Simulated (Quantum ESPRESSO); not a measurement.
# AgI: band edges, effective masses and transport

Aim: where do the bands of AgI have their extrema, how heavy are electrons and holes, and what Seebeck coefficient follows?

Main program and level: Quantum ESPRESSO 7.5; DFT PBE, scalar-relativistic, plane waves, PseudoDojo norm-conserving pseudopotentials, table sr-pbe-0.4.1-standard.

The database entry behind the starting cell differs from later determinations by our own check (about 0.3 % short), so it need not match the best structure at ambient conditions.

## 1. Starting point

It takes space group F-43m (No. 216, cubic). The conventional cell has a = 6.473 Å, b = 6.473 Å, c = 6.473 Å, α = 90.00°, β = 90.00°, γ = 90.00°. Ag has 4 I at 2.80 Å nearest. Nearest to I lie 4 Ag at 2.80 Å. Farther neighbours and most contacts between anions are not listed.

## 2. A first look on a coarse mesh

A cheap first run: it tells metal from semiconductor and sets the mesh and the occupations of what follows.

Input file probe.in:

```
&control
   calculation = 'scf'
   prefix = 'x'
   outdir = './tmp'
   pseudo_dir = './pseudo'
   tprnfor = .true.
   tstress = .true.
   verbosity = 'high'
/
&system
   ibrav = 0
   nat = 2
   ntyp = 2
   ecutwfc = 82.0
   occupations = 'smearing'
   smearing = 'gaussian'
   degauss = 0.01
/
&electrons
   conv_thr = 1.0d-07
   mixing_beta = 0.7
   electron_maxstep = 100
/
ATOMIC_SPECIES
 Ag    107.8682  Ag.upf
 I     126.9045  I.upf
CELL_PARAMETERS angstrom
     0.000000000    3.236500000    3.236500000
     3.236500000    0.000000000    3.236500000
     3.236500000    3.236500000    0.000000000
ATOMIC_POSITIONS crystal
 Ag     0.000000000   0.000000000   0.000000000
 I      0.750000000   0.750000000   0.750000000
K_POINTS automatic
 6 6 6 0 0 0
```

On the command line:

```console
$ OMP_NUM_THREADS=1 mpirun -n 4 pw.x -nk 4 -in probe.in > probe.out
```

The log of the run:

```text
Program PWSCF v.7.5

     This program is part of the open-source Quantum ESPRESSO suite
     for quantum simulation of materials; please cite
         "P. Giannozzi et al., J. Phys.:Condens. Matter 21 395502 (2009);
         "P. Giannozzi et al., J. Phys.:Condens. Matter 29 465901 (2017);
         "P. Giannozzi et al., J. Chem. Phys. 152 154105 (2020);
     in publications or presentations arising from this work. More details at

     Message from routine setup:
     using ibrav=0 with symmetry is DISCOURAGED, use correct ibrav instead

     G-vector sticks info
     --------------------
     sticks:   dense  smooth     PW     G-vecs:    dense   smooth      PW
     Sum        1675    1675    499                45863    45863    7119

     Using Slab Decomposition

     bravais-lattice index     =            0
     lattice parameter (alat)  =       8.6495  a.u.
     unit-cell volume          =     457.5657 (a.u.)^3
     number of atoms/cell      =            2
     number of atomic types    =            2
     number of electrons       =        26.00
     number of Kohn-Sham states=           17
     kinetic-energy cutoff     =      82.0000  Ry
     charge density cutoff     =     328.0000  Ry
     scf convergence threshold =      1.0E-07
     mixing beta               =       0.7000
     number of iterations used =            8  plain     mixing
     Exchange-correlation= PBE
                           (   1   4   3   4   0   0   0)

     celldm(1)=   8.649470  celldm(2)=   0.000000  celldm(3)=   0.000000
     celldm(4)=   0.000000  celldm(5)=   0.000000  celldm(6)=   0.000000

     crystal axes: (cart. coord. in units of alat)
               a(1) = (   0.000000   0.707107   0.707107 )
               a(2) = (   0.707107   0.000000   0.707107 )
               a(3) = (   0.707107   0.707107   0.000000 )

     reciprocal axes: (cart. coord. in units 2 pi/alat)
               b(1) = ( -0.707107  0.707107  0.707107 )
               b(2) = (  0.707107 -0.707107  0.707107 )
               b(3) = (  0.707107  0.707107 -0.707107 )

     PseudoPot. # 1 for Ag read from file:
     ./pseudo/Ag.upf
     Pseudo is Norm-conserving + core correction, Zval = 19.0
     Using radial grid of 1538 points,  6 beta functions with:
                l(1) =   0
                l(2) =   0
                l(3) =   1
                l(4) =   1
                l(5) =   2
                l(6) =   2

     PseudoPot. # 2 for I  read from file:
     ./pseudo/I.upf
     Pseudo is Norm-conserving + core correction, Zval =  7.0
     Using radial grid of 1196 points,  6 beta functions with:
                l(1) =   0
                l(2) =   0
                l(3) =   1
                l(4) =   1
                l(5) =   2
                l(6) =   2

     atomic species   valence    mass     pseudopotential
     Ag               19.00   107.86820     Ag( 1.00)
     I                 7.00   126.90450     I ( 1.00)

     24 Sym. Ops. (no inversion) found

                                    s                        frac. trans.

      isym =  1     identity

 cryst.   s( 1) = (     1          0          0      )
                  (     0          1          0      )
                  (     0          0          1      )

 cart.    s( 1) = (  1.0000000 -0.0000000  0.0000000 )
                  ( -0.0000000  1.0000000  0.0000000 )
                  ( -0.0000000  0.0000000  1.0000000 )

      isym =  2     180 deg rotation - cart. axis [0,0,1]

 cryst.   s( 2) = (     0          1         -1      )
                  (     1          0         -1      )
                  (     0          0         -1      )

 cart.    s( 2) = ( -1.0000000  0.0000000  0.0000000 )
                  (  0.0000000 -1.0000000  0.0000000 )
                  (  0.0000000 -0.0000000  1.0000000 )

      isym =  3     180 deg rotation - cart. axis [0,1,0]

 cryst.   s( 3) = (     0         -1          1      )
                  (     0         -1          0      )
                  (     1         -1          0      )

 cart.    s( 3) = ( -1.0000000 -0.0000000 -0.0000000 )
                  (  0.0000000  1.0000000 -0.0000000 )
                  (  0.0000000  0.0000000 -1.0000000 )

      isym =  4     180 deg rotation - cart. axis [1,0,0]

 cryst.   s( 4) = (    -1          0          0      )
                  (    -1          0          1      )
                  (    -1          1          0      )

 cart.    s( 4) = (  1.0000000  0.0000000 -0.0000000 )
                  ( -0.0000000 -1.0000000 -0.0000000 )
                  ( -0.0000000 -0.0000000 -1.0000000 )

      isym =  5     120 deg rotation - cart. axis [-1,-1,-1]

 cryst.   s( 5) = (     0          0          1      )
[...]
cart.    s( 5) = (  0.0000000  1.0000000 -0.0000000 )
[...]
isym =  6     120 deg rotation - cart. axis [-1,1,1]

 cryst.   s( 6) = (     1         -1          0      )
[...]
cart.    s( 6) = ( -0.0000000 -1.0000000 -0.0000000 )
[...]
isym =  7     120 deg rotation - cart. axis [1,1,-1]

 cryst.   s( 7) = (    -1          1          0      )
[...]
cart.    s( 7) = ( -0.0000000  1.0000000  0.0000000 )
[...]
isym =  8     120 deg rotation - cart. axis [1,-1,1]

 cryst.   s( 8) = (     0          0         -1      )
[...]
cart.    s( 8) = (  0.0000000 -1.0000000  0.0000000 )
[...]
isym =  9     120 deg rotation - cart. axis [1,1,1]

 cryst.   s( 9) = (     0          1          0      )
[...]
cart.    s( 9) = ( -0.0000000  0.0000000  1.0000000 )
[...]
isym = 10     120 deg rotation - cart. axis [-1,1,-1]

 cryst.   s(10) = (    -1          0          1      )
[...]
cart.    s(10) = (  0.0000000 -0.0000000  1.0000000 )
[...]
isym = 11     120 deg rotation - cart. axis [1,-1,-1]

 cryst.   s(11) = (     1          0         -1      )
[...]
cart.    s(11) = (  0.0000000  0.0000000 -1.0000000 )
[...]
isym = 12     120 deg rotation - cart. axis [-1,-1,1]

 cryst.   s(12) = (     0         -1          0      )
[...]
cart.    s(12) = ( -0.0000000 -0.0000000 -1.0000000 )
[...]
isym = 13     inv. 180 deg rotation - cart. axis [1,1,0]

 cryst.   s(13) = (     1          0         -1      )
[...]
cart.    s(13) = (  0.0000000 -1.0000000  0.0000000 )
[...]
1.0000   1.0000   1.0000   1.0000   1.0000   0.0000   0.0000   0.0000
     0.0000

          k = 0.2357 0.2357-0.2357 (  5744 PWs)   bands (ev):

   -84.8468 -48.3578 -48.3576 -48.3576  -6.8771   1.4749   1.6378   1.6378
     2.6833   2.6833   3.4446   5.2237   5.2237   8.5227  12.0606  12.0606
    12.0882

     occupation numbers
     1.0000   1.0000   1.0000   1.0000   1.0000   1.0000   1.0000   1.0000
     1.0000   1.0000   1.0000   1.0000   1.0000   0.0000   0.0000   0.0000
     0.0000

          k =-0.3536-0.3536 0.3536 (  5720 PWs)   bands (ev):

   -84.8468 -48.3579 -48.3576 -48.3576  -6.7989   1.5701   1.6775   1.6775
     2.7073   2.7073   2.8279   5.0427   5.0427   8.5320  12.0210  12.0210
    13.0192

     occupation numbers
     1.0000   1.0000   1.0000   1.0000   1.0000   1.0000   1.0000   1.0000
     1.0000   1.0000   1.0000   1.0000   1.0000   0.0000   0.0000   0.0000
     0.0000

          k = 0.2357 0.0000-0.0000 (  5769 PWs)   bands (ev):

[...]
12.2541

     occupation numbers
[...]
0.0000

          k = 0.3536 0.1179-0.1179 (  5753 PWs)   bands (ev):

[...]
12.7460

     occupation numbers
[...]
0.0000

          k =-0.2357-0.4714 0.4714 (  5732 PWs)   bands (ev):

[...]
12.7314

     occupation numbers
[...]
0.0000

          k =-0.1179-0.3536 0.3536 (  5738 PWs)   bands (ev):

[...]
12.4067

     occupation numbers
[...]
0.0000

          k = 0.0000-0.2357 0.2357 (  5751 PWs)   bands (ev):

[...]
occupation numbers
[...]
k = 0.4714 0.0000-0.0000 (  5730 PWs)   bands (ev):

[...]
occupation numbers
[...]
k =-0.1179-0.5893 0.5893 (  5730 PWs)   bands (ev):

[...]
occupation numbers
[...]
k =-0.0000-0.4714 0.4714 (  5750 PWs)   bands (ev):

[...]
occupation numbers
[...]
k =-0.7071 0.0000 0.0000 (  5738 PWs)   bands (ev):

[...]
15.5194

     occupation numbers
[...]
0.0000

          k =-0.2357-0.4714 0.7071 (  5722 PWs)   bands (ev):

[...]
13.8117

     occupation numbers
[...]
0.0000

          k =-0.1179-0.3536 0.5893 (  5730 PWs)   bands (ev):

   -84.8468 -48.3579 -48.3577 -48.3577  -6.7249   1.5877   1.7155   1.9617
     2.6103   2.7555   2.9843   3.8849   4.4240  10.1360  11.0777  12.1127
    13.7090

     occupation numbers
     1.0000   1.0000   1.0000   1.0000   1.0000   1.0000   1.0000   1.0000
     1.0000   1.0000   1.0000   1.0000   1.0000   0.0000   0.0000   0.0000
     0.0000

          k =-0.7071 0.2357 0.0000 (  5744 PWs)   bands (ev):

   -84.8468 -48.3579 -48.3577 -48.3577  -6.6998   1.4188   1.8922   2.0132
     2.6673   2.9329   2.9356   3.6998   4.0931  10.2638  10.3347  13.1191
    13.2639

     occupation numbers
     1.0000   1.0000   1.0000   1.0000   1.0000   1.0000   1.0000   1.0000
     1.0000   1.0000   1.0000   1.0000   1.0000   0.0000   0.0000   0.0000
     0.0000

     the Fermi energy is     6.4102 ev

!    total energy              =    -335.94945397 Ry
     estimated scf accuracy    <       0.00000005 Ry
     smearing contrib. (-TS)   =      -0.00000000 Ry
     internal energy E=F+TS    =    -335.94945397 Ry

     The total energy is F=E-TS. E is the sum of the following terms:
     one-electron contribution =    -234.81560349 Ry
     hartree contribution      =     124.30513310 Ry
     xc contribution           =     -54.32431110 Ry
     ewald contribution        =    -171.11467248 Ry

     convergence has been achieved in   7 iterations

     Forces acting on atoms (cartesian axes, Ry/au):

     atom    1 type  1   force =     0.00000000    0.00000000    0.00000000
     atom    2 type  2   force =     0.00000000    0.00000000    0.00000000
     The non-local contrib.  to forces
     atom    1 type  1   force =    -0.00000000    0.00000000   -0.00000000
     atom    2 type  2   force =    -0.00000000   -0.00000000    0.00000000
     The ionic contribution  to forces
     atom    1 type  1   force =    -0.00000000   -0.00000000   -0.00000000
     atom    2 type  2   force =     0.00000000    0.00000000   -0.00000000
     The local contribution  to forces
     atom    1 type  1   force =    -0.00000000    0.00000000    0.00000000
     atom    2 type  2   force =     0.00000000   -0.00000000   -0.00000000
     The core correction contribution to forces
     atom    1 type  1   force =    -0.00000000   -0.00000000    0.00000000
     atom    2 type  2   force =     0.00000000   -0.00000000    0.00000000
     The Hubbard contrib.    to forces
     atom    1 type  1   force =     0.00000000    0.00000000    0.00000000
     atom    2 type  2   force =     0.00000000    0.00000000    0.00000000
     The SCF correction term to forces
     atom    1 type  1   force =    -0.00000000   -0.00000000   -0.00000000
     atom    2 type  2   force =     0.00000000   -0.00000000    0.00000000

     Total force =     0.000000     Total SCF correction =     0.000000

     Computing stress (Cartesian axis) and pressure

          total   stress  (Ry/bohr**3)                   (kbar)     P=       22.06
   0.00014994  -0.00000000   0.00000000           22.06       -0.00        0.00
   0.00000000   0.00014994   0.00000000            0.00       22.06        0.00
   0.00000000   0.00000000   0.00014994            0.00        0.00       22.06

     kinetic stress (kbar)  24159.83      0.00     -0.00
                                0.00  24159.83      0.00
                               -0.00      0.00  24159.83

     local   stress (kbar) -16944.21      0.00      0.00
                                0.00 -16944.21      0.00
                                0.00      0.00 -16944.21

     nonloc. stress (kbar)   2297.72     -0.00      0.00
                                0.00   2297.72      0.00
                                0.00      0.00   2297.72

     hartree stress (kbar)  13321.16     -0.00      0.00
                               -0.00  13321.16      0.00
                                0.00      0.00  13321.16

     exc-cor stress (kbar)   2755.11      0.00     -0.00
                                0.00   2755.11     -0.00
                               -0.00     -0.00   2755.11

     corecor stress (kbar)  -7230.05     -0.00      0.00
                               -0.00  -7230.05      0.00
                                0.00      0.00  -7230.05

     ewald   stress (kbar) -18337.50      0.00      0.00
                                0.00 -18337.50      0.00
                                0.00      0.00 -18337.50

     hubbard stress (kbar)      0.00      0.00      0.00
                                0.00      0.00      0.00
                                0.00      0.00      0.00

     DFT-D   stress (kbar)      0.00      0.00      0.00
[...]
XDM     stress (kbar)      0.00      0.00      0.00
[...]
dft-nl  stress (kbar)      0.00      0.00      0.00
                                0.00      0.00      0.00
                                0.00      0.00      0.00

     TS-vdW  stress (kbar)      0.00      0.00      0.00
                                0.00      0.00      0.00
                                0.00      0.00      0.00

     MDB     stress (kbar)      0.00      0.00      0.00
                                0.00      0.00      0.00
                                0.00      0.00      0.00

     3D-RISM stress (kbar)      0.00      0.00      0.00
                                0.00      0.00      0.00
                                0.00      0.00      0.00

     Writing all to output data dir ./tmp/x.save/ :
     XML data file, charge density, pseudopotentials, collected wavefunctions

   JOB DONE.
```

Elapsed: 6.3 s, on 4 MPI ranks of Arm Neoverse V2, shared host; peak memory 0.09 GiB.

This step gave:

* free energy: -4570.8252 eV
* energy per atom: -2285.4126 eV
* volume per atom: 33.90 Å³
* pressure: 2.206 GPa
* gap on the ground-state mesh: 1.338 eV

The cell starts compressed (2.2 GPa), and the mesh shows a gap of 1.34 eV.

(Part 1 of 4 ends here.)

[Launcher and loader lines and one remark on files are left out of these logs.]

[Logs are printed without paths, hosts, clocks, repeated set-up lines and the standing remarks that a program may print on its own settings, such as how far it seeks lower states.]

[Hosts, paths, dates, database ids (printed as entryN), source tags and the programs' standing remarks are cut or masked in the printed files.]
